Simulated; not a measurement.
# CaO (Fm-3m): K_Ca, q = +1

One charge state (+1) of a substitutional impurity in CaO (Fm-3m), run in a cell of 54 host atoms with 1 Ca taken out and 1 K put in.

Main program and level: unnamed code; plane-wave PAW DFT, r2SCAN; relaxation and single points of a defect supercell at fixed charge in a uniform background.

## 1. The starting structure

The cell holds 54 atoms: 26 Ca, 27 O and 1 K. Cell: a = 10.173 Å, b = 10.173 Å, c = 10.173 Å, α = 60.0°, β = 60.0°, γ = 60.0°. It derives from CaO (space group Fm-3m). Nearest the centre at fractional (0.667, 0.667, 0.333): K51 at 0.00 Å, O32 at 2.40 Å, O28 at 2.40 Å, O44 at 2.40 Å, O34 at 2.40 Å, O46 at 2.40 Å, O50 at 2.40 Å, Ca45 at 3.39 Å. The cell carries charge +1.

Structure file:

```xyz
54
Lattice="0.0000 7.1931 7.1931 7.1931 0.0000 7.1931 7.1931 7.1931 0.0000" Properties=species:S:1:pos:R:3 pbc="T T T"
Ca    0.0000    0.0000    0.0000
O     2.3977    2.3977    2.3977
Ca    2.3977    2.3977    0.0000
O     4.7954    4.7954    2.3977
Ca    4.7954    4.7954    0.0000
O     7.1931    7.1931    2.3977
Ca    2.3977    0.0000    2.3977
O     4.7954    2.3977    4.7954
Ca    4.7954    2.3977    2.3977
O     7.1931    4.7954    4.7954
Ca    7.1931    4.7954    2.3977
O     9.5908    7.1931    4.7954
Ca    4.7954    0.0000    4.7954
O     7.1931    2.3977    7.1931
Ca    7.1931    2.3977    4.7954
O     9.5908    4.7954    7.1931
Ca    9.5908    4.7954    4.7954
O    11.9885    7.1931    7.1931
Ca    0.0000    2.3977    2.3977
O     2.3977    4.7954    4.7954
Ca    2.3977    4.7954    2.3977
O     4.7954    7.1931    4.7954
Ca    4.7954    7.1931    2.3977
O     7.1931    9.5908    4.7954
Ca    2.3977    2.3977    4.7954
O     4.7954    4.7954    7.1931
Ca    4.7954    4.7954    4.7954
O     7.1931    7.1931    7.1931
Ca    7.1931    7.1931    4.7954
O     9.5908    9.5908    7.1931
Ca    4.7954    2.3977    7.1931
O     7.1931    4.7954    9.5908
Ca    7.1931    4.7954    7.1931
O     9.5908    7.1931    9.5908
Ca    9.5908    7.1931    7.1931
O    11.9885    9.5908    9.5908
Ca    0.0000    4.7954    4.7954
O     2.3977    7.1931    7.1931
Ca    2.3977    7.1931    4.7954
O     4.7954    9.5908    7.1931
Ca    4.7954    9.5908    4.7954
O     7.1931   11.9885    7.1931
Ca    2.3977    4.7954    7.1931
O     4.7954    7.1931    9.5908
Ca    4.7954    7.1931    7.1931
O     7.1931    9.5908    9.5908
Ca    7.1931    9.5908    7.1931
O     9.5908   11.9885    9.5908
Ca    4.7954    4.7954    9.5908
O     7.1931    7.1931   11.9885
K     7.1931    7.1931    9.5908
O     9.5908    9.5908   11.9885
Ca    9.5908    9.5908    9.5908
O    11.9885   11.9885   11.9885
```

Screening for the image-charge correction: ε∞ = 3.85, ε0 = 16.67, computed on the host (DFPT, PBEsol, on the r2SCAN cell), and a cell off the functional's own equilibrium shifts the ionic part.

The cell's shortest repeat is 10.2 Å.

The run is spin-polarised, with the moment locked to 2 μB.

## 2. Relaxing the atoms, r2SCAN

Random displacements of about 0.05 Å break the site symmetry at the start, so that the relaxation can reach a distorted minimum if there is one. Forces are taken at one point at (¼, ¼, ¼). The cell holds 1 electron fewer than the neutral one, with a uniform background that keeps it neutral on the whole. The moment is locked at 2 μB to get this spin state; other moments, where tried, are runs of their own.

qp1_M2.relax/input.yaml

```yaml
crystal:
  lattice:
    - [0.0, 2.39769239, 2.39769239]
    - [2.39769239, 0.0, 2.39769239]
    - [2.39769239, 2.39769239, 0.0]
  atoms:
    - { symbol: Ca, position: [0.0, 0.0, 0.0] }
    - { symbol: O, position: [0.5, 0.5, 0.5] }
  supercell: [3, 3, 3]
  defects: [{ substitution: { at: 50, symbol: K } }]
total_charge: 1
basis:
  ecutwfc: 500
  xc_grid: 2
hamiltonian:
  xc: r2scan
  pseudopotentials: { kind: paw, paw: { folder: soft_1 } }
kpoints:
  mp_grid: { grid: [1, 1, 1], shift: [0.25, 0.25, 0.25] }
magnetization:
  spin_polarized: true
  initial_magnetization: 2
  spin_locking: { lock_magnetization: hard }
scf:
  occupations: { method: fixed }
  max_iter: 60
output:
  forces: true
  charged_corrections: { epsilon: 3.85, static_epsilon: 16.67 }
relax:
  f_tol: 0.02
  max_steps: 80
  random_displacement: { amplitude: 0.05, seed: 4444 }
checkpoint:
  write: "../qp1_M2.relax.run"
  compress: false
  write_wavefunctions: true
  write_every: 100000
```

On the command line:

```sh
$ dft run input.yaml --threads 4 --pin off --max-ram 15073MiB --backend cpu --events-out ev --progress --plain --runs-dir out
```

Numbers of over 12 decimals in the logs are rounded to 6 here.

What it wrote:

```text
[... repeated set-up lines and file paths are left out, and long positions are rounded to six places ...]
Warning: This run holds its total moment fixed (magnetization.spin_locking.lock_magnetization: hard) and mixes its density by anderson or broyden (scf.mixing.algorithm, typed or taken by auto). [...]
Engine: dft, aarch64-unknown-linux-gnu
Pseudopotentials: kind: paw
Pseudopotential: Ca, paw, valence charge 10, recommended cutoff 500 eV (meta_gga), soft_1/Ca.paw
Pseudopotential: O, paw, valence charge 6, recommended cutoff 500 eV (meta_gga), soft_1/O.paw
Pseudopotential: K, paw, valence charge 9, recommended cutoff 500 eV (meta_gga), soft_1/K.paw
Functional definition: r2SCAN
  parameter k0 = 0.174
  parameter k1 = 0.065
  parameter a1 = 4.9479
  exchange = r2scan_x(k0 = k0, k1 = k1, a1 = a1)
  correlation = r2scan_c
Crystal: 54 atoms, lattice volume = 744.345 Å³
Basis set: ecut = 500 eV, 18883 PW (Γ), exchange–correlation on 150×150×150 points (8 copies of the dense FFT grid, shifted against one another)
Bands: 270, of which v1, the nominal top of the filled ones, is band 215 counted from 1 (214 counted from 0)
Symmetry: 1 space group operations
k-points: 1
Non-local potential: Ca, projectors of the file, l = 0: 3, l = 1: 2, l = 2: 2
Non-local potential: O, projectors of the file, l = 0: 2, l = 1: 2, l = 2: 1
Non-local potential: K, projectors of the file, l = 0: 3, l = 1: 2, l = 2: 2
PAW form: soft (Blöchl's): semilocal exchange-correlation on the pseudo side does not see the compensation charge
PAW frozen core: Ca, regenerated for the run's functional (the file was generated under x = pbe(κ = 0.804, μ = 0.219515), c = pbe(β = 0.066725))
PAW frozen core: O, regenerated for the run's functional (the file was generated under x = pbe(κ = 0.804, μ = 0.219515), c = pbe(β = 0.066725))
PAW frozen core: K, regenerated for the run's functional (the file was generated under x = pbe(κ = 0.804, μ = 0.219515), c = pbe(β = 0.066725))
PAW one-centre angular grid: Ca, 302 points (default); XC on 160 Gauss nodes
PAW one-centre angular grid: O, 302 points (default); XC on 160 Gauss nodes
PAW one-centre angular grid: K, 302 points (default); XC on 160 Gauss nodes
Initial density: superposition of atomic densities (chi_scale 0.1, normalization cell, long waves kept (reshape's long-wave potential 0.04 eV rms))
Starting moments: Σ|m| = 2 μB on 54 of 54 sites
Initial wavefunctions: pseudopotential atomic-orbital guess
Functional: x = r2scan, c = r2scan; τ floored in thin density (d = 2e-4 eV/Å³)
SCF iter   1: F=—  HF=-64366.342842 eV  |F-HF|=—  |Δ(HF+E_count)|=         —  Δρ=4.62e-2 (↑4.12e-2 ↓4.62e-2)  dr2=4.99e1  dr2_τ=3.16e-1  dr2_m=1.60e-1  M=2.000 μB ∫|m|=2.080 μB  β_m=1.20  ethr=3.10e-3  ⟨swp⟩=5.0  Hψ=1636  notcnv=0  defer=108
preconditioner: auto → Resta (q_TF=auto, 2.490 Å⁻¹)  ε∞=3.1  [insulator: Δε(μ)=0.125 eV  Ē_g=18.245 eV  n_scr=180 (ndim 8)  ℏωp=26.4 eV  f_vac=0.000  ε∞_Penn≈3.1]
spin=Collinear: Resta preconditioning applied to the charge; magnetization (m = ρ↑ − ρ↓) channel mixes plain (no charge-response kernel on spin).
SCF iter   2: F=—  HF=-64360.682384 eV  |F-HF|=—  |Δ(HF+E_count)|=    5.66e0  Δρ=2.07e-2 (↑1.94e-2 ↓2.07e-2)  dr2=1.21e1  dr2_τ=2.14e-1  dr2_m=8.57e-2  M=2.000 μB ∫|m|=2.321 μB  β_m=1.20  ethr=3.10e-3  ⟨swp⟩=4.5  Hψ=894  notcnv=0  defer=107  κ⁻¹=1.0e0(r=1)
SCF iter   3: F=—  HF=-64360.087973 eV  |F-HF|=—  |Δ(HF+E_count)|=   5.94e-1  Δρ=1.26e-2 (↑1.23e-2 ↓1.26e-2)  dr2=4.96e0  dr2_τ=5.51e-2  dr2_m=2.80e-2  M=2.000 μB ∫|m|=2.322 μB  β_m=1.20  ethr=2.82e-3  ⟨swp⟩=3.0  Hψ=824  notcnv=0  defer=108  κ⁻¹=7.5e-2(r=2)
SCF iter   4: F=—  HF=-64360.986525 eV  |F-HF|=—  |Δ(HF+E_count)|=   8.99e-1  Δρ=7.22e-3 (↑6.77e-3 ↓7.22e-3)  dr2=1.53e0  dr2_τ=1.73e-2  dr2_m=9.26e-3  M=2.000 μB ∫|m|=2.343 μB  β_m=1.20  ethr=1.15e-3  ⟨swp⟩=3.5  Hψ=848  notcnv=0  defer=105  κ⁻¹=1.7e-2(r=3)
SCF iter   5: F=—  HF=-64361.368638 eV  |F-HF|=—  |Δ(HF+E_count)|=   3.82e-1  Δρ=1.46e-2 (↑3.83e-3 ↓1.46e-2)  dr2=2.19e0  dr2_τ=5.21e-2  dr2_m=3.72e-1  M=2.000 μB ∫|m|=2.452 μB  β_m=1.20  ethr=3.56e-4  ⟨swp⟩=2.5  Hψ=836  notcnv=0  defer=105  κ⁻¹=9.6e-3(r=4)
SCF iter   6: F=—  HF=-64361.359638 eV  |F-HF|=—  |Δ(HF+E_count)|=   9.00e-3  Δρ=6.60e-3 (↑2.90e-3 ↓6.60e-3)  dr2=5.66e-1  dr2_τ=1.02e-2  dr2_m=5.63e-2  M=2.000 μB ∫|m|=2.377 μB  β_m=1.20  ethr=3.56e-4  ⟨swp⟩=2.0  Hψ=556  notcnv=0  defer=106  κ⁻¹=2.3e-3(r=5)
SCF iter   7: F=—  HF=-64361.388977 eV  |F-HF|=—  |Δ(HF+E_count)|=   2.93e-2  Δρ=6.63e-3 (↑1.96e-3 ↓6.63e-3)  dr2=4.44e-1  dr2_τ=1.03e-2  dr2_m=7.42e-2  M=2.000 μB ∫|m|=2.376 μB  β_m=1.20  ethr=1.32e-4  ⟨swp⟩=3.0  Hψ=638  notcnv=0  defer=107  κ⁻¹=1.9e-3(r=6)
SCF iter   8: F=—  HF=-64361.391172 eV  |F-HF|=—  |Δ(HF+E_count)|=   2.20e-3  Δρ=2.92e-3 (↑1.49e-3 ↓2.92e-3)  dr2=1.02e-1  dr2_τ=2.15e-3  dr2_m=1.03e-2  M=2.000 μB ∫|m|=2.363 μB  β_m=1.20  ethr=1.03e-4  ⟨swp⟩=1.5  Hψ=509  notcnv=0  defer=106  κ⁻¹=3.9e-4(r=7)
SCF iter   9: F=—  HF=-64361.397675 eV  |F-HF|=—  |Δ(HF+E_count)|=   6.50e-3  Δρ=1.38e-3 (↑6.60e-4 ↓1.38e-3)  dr2=2.20e-2  dr2_τ=5.53e-4  dr2_m=2.81e-3  M=2.000 μB ∫|m|=2.365 μB  β_m=1.20  ethr=2.38e-5  ⟨swp⟩=2.0  Hψ=561  notcnv=0  defer=106  κ⁻¹=2.3e-4(r=8)
SCF iter  10: F=—  HF=-64361.400372 eV  |F-HF|=—  |Δ(HF+E_count)|=   2.70e-3  Δρ=8.48e-4 (↑2.19e-4 ↓8.48e-4)  dr2=7.11e-3  dr2_τ=1.77e-4  dr2_m=1.21e-3  M=2.000 μB ∫|m|=2.364 μB  β_m=1.20  ethr=5.13e-6  ⟨swp⟩=2.0  Hψ=554  notcnv=0  defer=106  κ⁻¹=5.4e-4(r=8)
SCF iter  11: F=—  HF=-64361.401982 eV  |F-HF|=—  |Δ(HF+E_count)|=   1.61e-3  Δρ=4.38e-4 (↑1.76e-4 ↓4.38e-4)  dr2=2.29e-3  dr2_τ=5.16e-5  dr2_m=2.41e-4  M=2.000 μB ∫|m|=2.363 μB  β_m=1.20  ethr=1.65e-6  ⟨swp⟩=2.0  Hψ=543  notcnv=0  defer=105  κ⁻¹=6.1e-5(r=8)
SCF iter  12: F=—  HF=-64361.402317 eV  |F-HF|=—  |Δ(HF+E_count)|=   3.34e-4  Δρ=4.01e-4 (↑1.26e-4 ↓4.01e-4)  dr2=1.69e-3  dr2_τ=3.92e-5  dr2_m=2.46e-4  M=2.000 μB ∫|m|=2.363 μB  β_m=1.20  ethr=5.32e-7  ⟨swp⟩=2.0  Hψ=599  notcnv=0  defer=106  κ⁻¹=1.5e-5(r=8)
SCF iter  13: F=—  HF=-64361.402338 eV  |F-HF|=—  |Δ(HF+E_count)|=   2.15e-5  Δρ=1.45e-4 (↑1.06e-4 ↓1.45e-4)  dr2=2.22e-4  dr2_τ=9.12e-6  dr2_m=1.58e-5  M=2.000 μB ∫|m|=2.363 μB  β_m=1.20  ethr=3.92e-7  ⟨swp⟩=1.5  Hψ=540  notcnv=0  defer=106  κ⁻¹=2.1e-5(r=8)
SCF iter  14: F=—  HF=-64361.402462 eV  |F-HF|=—  |Δ(HF+E_count)|=   1.24e-4  Δρ=1.67e-4 (↑6.69e-5 ↓1.67e-4)  dr2=2.83e-4  dr2_τ=7.42e-6  dr2_m=4.03e-5  M=2.000 μB ∫|m|=2.363 μB  β_m=1.20  ethr=5.17e-8  ⟨swp⟩=2.0  Hψ=575  notcnv=0  defer=106  κ⁻¹=1.2e-5(r=8)
[...]
SCF iter   5: F=—  HF=-64362.737530 eV  |F-HF|=—  |Δ(HF+E_count)|=   1.45e-3  Δρ=3.56e-5 (↑2.92e-5 ↓3.56e-5)  dr2=2.81e-5  dr2_τ=5.57e-7  dr2_m=7.66e-7  M=2.000 μB ∫|m|=2.421 μB  β_m=1.20  ethr=2.11e-8  ⟨swp⟩=1.5  Hψ=451  notcnv=0  defer=99  κ⁻¹=3.7e-3(r=4)
SCF iter   6: F=—  HF=-64362.737531 eV  |F-HF|=—  |Δ(HF+E_count)|=   1.41e-6  Δρ=1.34e-5 (↑1.29e-5 ↓1.34e-5)  dr2=3.82e-6  dr2_τ=9.60e-8  dr2_m=3.50e-8  M=2.000 μB ∫|m|=2.421 μB  β_m=1.20  ethr=6.54e-9  ⟨swp⟩=2.5  Hψ=764  notcnv=0  defer=99  κ⁻¹=3.5e-4(r=5)
SCF iter   7: F=—  HF=-64362.737532 eV  |F-HF|=—  |Δ(HF+E_count)|=   5.41e-7  Δρ=9.00e-6 (↑6.83e-6 ↓9.00e-6)  dr2=1.36e-6  dr2_τ=3.71e-8  dr2_m=4.83e-8  M=2.000 μB ∫|m|=2.421 μB  β_m=1.20  ethr=8.89e-10  ⟨swp⟩=2.0  Hψ=615  notcnv=0  defer=99  κ⁻¹=1.4e-4(r=6)
SCF iter   8: F=—  HF=-64362.737532 eV  |F-HF|=—  |Δ(HF+E_count)|=   2.07e-7  Δρ=6.22e-6 (↑3.89e-6 ↓6.22e-6)  dr2=5.67e-7  dr2_τ=1.54e-8  dr2_m=4.18e-8  M=2.000 μB ∫|m|=2.421 μB  β_m=1.20  ethr=3.15e-10  ⟨swp⟩=2.0  Hψ=606  notcnv=0  defer=99  κ⁻¹=9.0e-5(r=7)
SCF iter   9: F=—  HF=-64362.737532 eV  |F-HF|=—  |Δ(HF+E_count)|=   9.22e-8  Δρ=2.21e-6 (↑2.04e-6 ↓2.21e-6)  dr2=6.82e-8  dr2_τ=2.41e-9  dr2_m=2.08e-9  M=2.000 μB ∫|m|=2.421 μB  β_m=1.20  ethr=2.33e-11  ⟨swp⟩=2.0  Hψ=1418  notcnv=0  κ⁻¹=9.3e-6(r=8)
SCF iter  10: F=—  HF=-64362.737532 eV  |F-HF|=—  |Δ(HF+E_count)|=   2.65e-8  Δρ=1.65e-6 (↑1.25e-6 ↓1.65e-6)  dr2=3.13e-8  dr2_τ=1.07e-9  dr2_m=1.71e-9  M=2.000 μB ∫|m|=2.421 μB  β_m=1.20  ethr=1.59e-11  ⟨swp⟩=3.0  Hψ=1059  notcnv=0  κ⁻¹=7.8e-5(r=8)
SCF iter  11: F=-64362.737532 eV  HF=-64362.737532 eV  |F-HF|=2.82e-9  |Δ(HF+E_count)|=   1.00e-8  Δρ=7.14e-7 (↑6.76e-7 ↓7.14e-7)  dr2=6.34e-9  dr2_τ=2.35e-10  dr2_m=1.22e-10  M=2.000 μB ∫|m|=2.421 μB  ethr=7.29e-12  ⟨swp⟩=2.0  Hψ=978  notcnv=0
SCF 4 converged in 11 iterations: F = -64362.737532 eV  dr2 = 6.34e-9
relax step   4: F+E_penalty+E_count = -64362.73753189 eV  Δ(F+E_penalty+E_count) = -1.009e-3 eV  max|allowed force component| = 1.207e-2 eV/Å  Δτ_max = 0.0055 Å  (11 SCF iters, accepted)
NSCF: frozen V_eff on 1 k-points
the band table was solved once a step of the walk had ended and its energy, with any forces and stress, was formed, with the checks that follow a solve (2458 applications of the Hamiltonian). They found nothing against the state; [...]
iter 1 solved again at ethr=1.49e-12 eV; its pass at ethr=3.10e-3 eV (dr2=6.41e-9 eV) is discarded
SCF iter   1: F=—  HF=-64362.737532 eV  |F-HF|=—  |Δ(HF+E_count)|=         —  Δρ=7.14e-7 (↑6.76e-7 ↓7.14e-7)  dr2=6.36e-9  dr2_τ=2.36e-10  dr2_m=1.21e-10  M=2.000 μB ∫|m|=2.421 μB  β_m=1.20  ethr=1.49e-12  ⟨swp⟩=2.0  Hψ=1842  notcnv=0
SCF iter   2: F=-64362.737532 eV  HF=-64362.737532 eV  |F-HF|=2.32e-9  |Δ(HF+E_count)|=   1.62e-9  Δρ=4.89e-7 (↑4.89e-7 ↓4.86e-7)  dr2=3.07e-9  dr2_τ=1.15e-10  dr2_m=1.18e-11  M=2.000 μB ∫|m|=2.421 μB  ethr=1.48e-12  ⟨swp⟩=2.0  Hψ=924  notcnv=0
SCF 5 converged in 2 iterations: F = -64362.737532 eV  dr2 = 3.07e-9
NSCF: frozen V_eff on 1 k-points
the band table was solved once a step of the walk had ended and its energy, with any forces and stress, was formed, with the checks that follow a solve (1726 applications of the Hamiltonian). They found nothing against the state; [...]
SCF converged after 2 iterations
Stability not checked: this state was not tested for a lower state beside it, because the mixer in use, unlike msr1, does not test its closes by its own steps (another_mixer; see scf.mixing.algorithm and scf.lower_state_search)
Magnetization: 2.0000 μB (216.0000 up, 214.0000 down)
Absolute magnetization: 2.4232 μB (∫|ρ↑−ρ↓|, with the PAW one-centre terms)
Spin contamination: 0.0054 ħ² per cell (⟨S²⟩ above its minimum at these occupations)
Per-site moments (μB) at R_I (Å): [(-0.0019008, 0.931432), (0.076612, 0.989368), (-0.00212526, 0.988893), [... 51 left out ...]
Free energy (F): -64362.737532 eV
Harris-Foulkes:  -64362.737532 eV  (|F-HF|=2.32e-9)
Internal energy: -64362.737532 eV  (E = F + TS)
E sigma→0 (E₀):  -64362.737532 eV
Fermi energy:    7.167916 (↑ 7.137236, ↓ 7.167916) eV
--- Per-component energies (eV) ---
  E_band       = -3015.466560
  E_kinetic    = 11510.198238
  E_local      = -23856.867455  (includes V_loc(G=0)·N_el)
  E_nonlocal   = 3738.676827
  E_hartree    = 7926.732097
  E_xc         = -5401.314370
  E_vxc        = -7688.390003  (∫ρ·V_xc dr)
  E_paw        = -27881.311942  (= ΣΔE_a)
  E_vpaw       = -3045.070181  (= ΣTr[D̂ρ^β])
  E_aug_tail   = 0.007240  (compensation charges beyond the density's cutoff)
  E_vtau       = 472.514597  (kinetic-family band-sum trace: ∫τ·v_τ [+ j·A + Jᵃ·Aᵃ] dr)
  E_ewald      = -30392.062267
  E_core_change = -6.795900  (= ΣΔE_core)
  E_smearing   = -0.000000  (= −TS)
  E_closure    = -0.000000  (closes the sum)
  E_deformation_potential = 19.271270  (in the stress; not in F)
  Σ components = -64362.737532   (vs F -64362.737532, Δ=0.00e0)
--- Forces (eV/Å), atoms counted from 1 ---
  atom   1  Ca     0.00430039    -0.00405301    -0.00061220
  atom   2  O     -0.00223020    -0.00170694     0.00001786
  [... 25 atoms left out ...]
  atom  28  O      0.00748370     0.00079268     0.00276068
  [... 3 atoms left out ...]
  atom  32  O     -0.01183792     0.00180196     0.00098717
  [... 1 atom left out ...]
  atom  34  O     -0.00096185     0.01116808    -0.00887897
  atom  35  Ca    -0.00427062     0.00366827     0.00085695
  [... 8 atoms left out ...]
  atom  44  O      0.00015291    -0.01085263     0.00973729
  atom  45  Ca    -0.00504567    -0.00474451    -0.00715659
  atom  46  O      0.00911078    -0.00412581     0.00027570
  [... 2 atoms left out ...]
  atom  49  Ca     0.00611111     0.00256945     0.00409584
  atom  50  O     -0.01040003     0.00147089    -0.00305415
  atom  51  K     -0.00012413    -0.00104896    -0.00053041
  [... 3 atoms left out ...]
  max |Σ_I F_I| component: 4.84e-2 eV/Å
--- Charged-cell corrections in eV (Makov–Payne, q = +1.000 e, ε = 16.670) ---
  F (periodic)     = -64362.737532  (uncorrected; the corrections below are reported, never added to it)
  E_corr1          = +0.137647  (monopole, q²α_M/2εL)
  F Makov-Payne    = -64362.599885  (F + E_corr1; no measured alignment; for a localised charge, not one spread in a band: unchecked)
  no potential alignment in this run, which stands beside a crystal: run the host's input off dft write-host-input, and read the two finished runs by dft place-levels (neither reads a slab, a wire or a sheet, whose cell leaves a vacuum)
--- Band table (eV) ---
  k-point 0 ↑: bands = ["-31.6258", "-31.5923", "-31.5720", "-31.5710", [... 262 left out ...] "15.8819", "15.8826", "15.9148", "15.9150"]
  k-point 0 ↓: bands = ["-31.6296", "-31.5959", "-31.5759", "-31.5748", [... 262 left out ...] "15.9009", "15.9014", "15.9238", "15.9240"]
--- Relaxed structure (4 steps of the walk, 4 accepted, 0 SCFs on fresh bases) ---
  F+E_penalty+E_count = -64362.73753189 eV   max|allowed force component| = 1.207e-2 eV/Å
  atoms:
    - { symbol: Ca, position: [0.000931, 0.001413, -0.001149] }
    - { symbol: O, position: [0.166383, 0.166987, 0.166611] }
    [... 25 atoms left out ...]
    - { symbol: O, position: [0.488965, 0.489399, 0.510649] }
    [... 3 atoms left out ...]
    - { symbol: O, position: [0.488783, 0.844861, 0.155656] }
    [... 1 atom left out ...]
    - { symbol: O, position: [0.488623, 0.844735, 0.510249] }
    - { symbol: Ca, position: [0.333396, 0.667071, 0.665886] }
    [... 8 atoms left out ...]
    - { symbol: O, position: [0.844171, 0.489249, 0.155741] }
    - { symbol: Ca, position: [0.666586, 0.333877, 0.333131] }
    - { symbol: O, position: [0.844070, 0.489075, 0.510430] }
    [... 2 atoms left out ...]
    - { symbol: Ca, position: [0.666525, 0.667056, -0.000112] }
    - { symbol: O, position: [0.843779, 0.844651, 0.155310] }
    - { symbol: K, position: [0.666441, 0.666961, 0.333024] }
    [... 3 atoms left out ...]
```

It took 3 min on 4 threads of Arm Neoverse V2, shared host; peak memory 3.2 GiB.

Relaxation path:

```csv
step,energy less that of the first step (eV),largest force component (eV/Å)
1,0.0000,1.8193
2,-1.0931,0.5779
3,-1.3340,0.0342
4,-1.3350,0.0121
```

The atoms that moved most (Å, from the sites as typed, ahead of the random displacement, the mean shift of all atoms taken out):

```csv
atom,dx,dy,dz,length
O46,-0.003,0.157,-0.002,0.157
O28,0.001,0.002,-0.156,0.156
O50,0.000,-0.002,0.156,0.156
O34,0.156,-0.004,0.000,0.156
O44,-0.156,0.004,0.000,0.156
O32,0.004,-0.156,0.002,0.156
Ca11,0.003,0.017,0.003,0.017
Ca29,-0.003,-0.003,-0.017,0.017
```

The largest force component ends at 0.0121 eV/Å, within the tolerance of 0.02 eV/Å. The energy fell by 1.34 eV, counted from the randomly displaced start.

Neighbours of K51 at the end:

```csv
atom,distance (Å)
O44,2.554
O34,2.554
O32,2.554
O50,2.554
O46,2.554
O28,2.554
Ca9,3.386
Ca21,3.387
Ca47,3.387
Ca15,3.387
Ca39,3.387
Ca13,3.387
Ca35,3.387
Ca45,3.387
Ca53,3.387
Ca37,3.387
```

(Continued in part 2 of 2.)

[Logs are printed without paths, hosts, clocks, repeated set-up lines and the standing remarks that a program may print on its own settings, such as how far it seeks lower states.]

[Hosts, paths, dates, database ids (printed as entryN), source tags and the programs' standing remarks are cut or masked in the printed files.]

[A defect's name tells the site on which it was built; relaxed atoms can leave that site.]

[For some hosts the program warned that the k-mesh of the response run may be too coarse for force constants and the static dielectric constant; such warnings are not shown here.]
